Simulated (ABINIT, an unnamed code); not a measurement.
## DyAl: heat capacity C_V against temperature, fitted and tested on a withheld row

System: DyAl, 1 Dy and 1 Al in the cell, space group Pm-3m. Cell as run: a = 3.549, b = 3.549, c = 3.549 Å, angles 90.0, 90.0, 90.0°, 2 atoms.

Method: DFT PBEsol, scalar-relativistic, plane waves, PseudoDojo norm-conserving, 4f in core pseudopotentials (the lanthanide files made for PBE) (ABINIT 10.8.3). Settings shared by all rows: cutoff 19 Ha, 8×8×8 k-mesh, nonlocal form spherical harmonics, methfessel-paxton occupations, smearing width 0.01 Ha, 2×2×2 q-mesh, DOS mesh 13×13×13. The files freeze the 4f shell of Dy into the core, so its moment is left out. The base run prints -1.2 GPa, mostly the error of a finite basis; the relaxation, with a smoothed and higher cutoff, had brought the cell to rest. These are harmonic frequencies at zero temperature: anharmonic shifts and linewidths and thermal expansion are left out. Spin-orbit coupling is left out, which can matter for the heavy elements here. The 4f electrons are frozen in the core as for a trivalent ion, in files made for PBE, so their moments and any magnetic order are left out. The cutoff lies under the value recommended for these files.

Harmonic thermodynamic functions per atom, summed over the density of states scaled to three modes an atom; melting is ignored.

Computed values, one withheld:

```tsv
temperature (K)	heat capacity C_V (J/mol-atom/K)
0	0.00
50	8.96
100	16.16
200	21.88
300	23.48
400	24.10
500	?
600	24.56
700	24.66
800	24.73
900	24.77
1000	24.80
```

Q: Fit the rows given and predict the heat capacity C_V at temperature = 500 K.

**Law.** At high temperature the harmonic heat capacity approaches 3R as C_V = 3R (1 − Θ²/20T² + b/T⁴), a parabola in 1/T², with Θ the second-moment Debye temperature. Only rows above 0.85 × 3R are used. In symbols, C_V = c0 + c1 w + c2 w², w = 10⁴/T², with heat capacity C_V in J/mol-atom/K.

**Fit.** Least squares on 8 rows gives c0 = 24.9407, c1 = -13.8623 and c2 = 6.4772.

```tsv
temperature (K)	w	computed	fit	computed − fit
200	0.25	21.88	21.880	0.000
300	0.11111	23.48	23.480	0.000
400	0.0625	24.10	24.100	0.000
600	0.027778	24.56	24.561	-0.001
700	0.020408	24.66	24.660	0.000
800	0.015625	24.73	24.726	0.004
900	0.012346	24.77	24.771	-0.001
1000	0.01	24.80	24.803	-0.003
```

The intercept, 24.94, stands against 3R = 24.94 J/(mol K). From the linear term, Θ = √(−20 × 10⁴ c1 / c0) = 333 K.

**Prediction.** At temperature = 500 K, w = 0.04, so the law predicts 24.397 J/mol-atom/K. The computed value is 24.40 J/mol-atom/K, within one unit of its last digit of the prediction. The row lies between fitted rows, so this is an interpolation. The miss is of the size of the rounding of the printed values.

Wall times in the study that this comes from, which may hold more runs than are used here (ABINIT, PBEsol, DyAl, 2 atoms, k-mesh 8×8×8, cutoff 19 Ha), on shared hosts:

| run | q-mesh | hardware | wall time |
| --- | --- | --- | --- |
| single point | – | 4 MPI ranks of Arm Neoverse V2 | 6 s |
| phonons by linear response | 2×2×2 | 4 MPI ranks of Arm Neoverse V2 | 4.1 min |
| phonon density of states | 2×2×2 | 1 thread of Arm Neoverse V2 | 0.54 s |

Each time is that of one step. Some steps read the files of earlier runs, which need not all be listed here.

[Host names and launcher messages were left out of these logs when they were recorded.]

[Logs are printed without paths, hosts, clocks, repeated set-up lines and the standing remarks that a program may print on its own settings, such as how far it seeks lower states.]

[Hosts, paths, dates, database ids (printed as entryN), source tags and the programs' standing remarks are cut or masked in the printed files.]
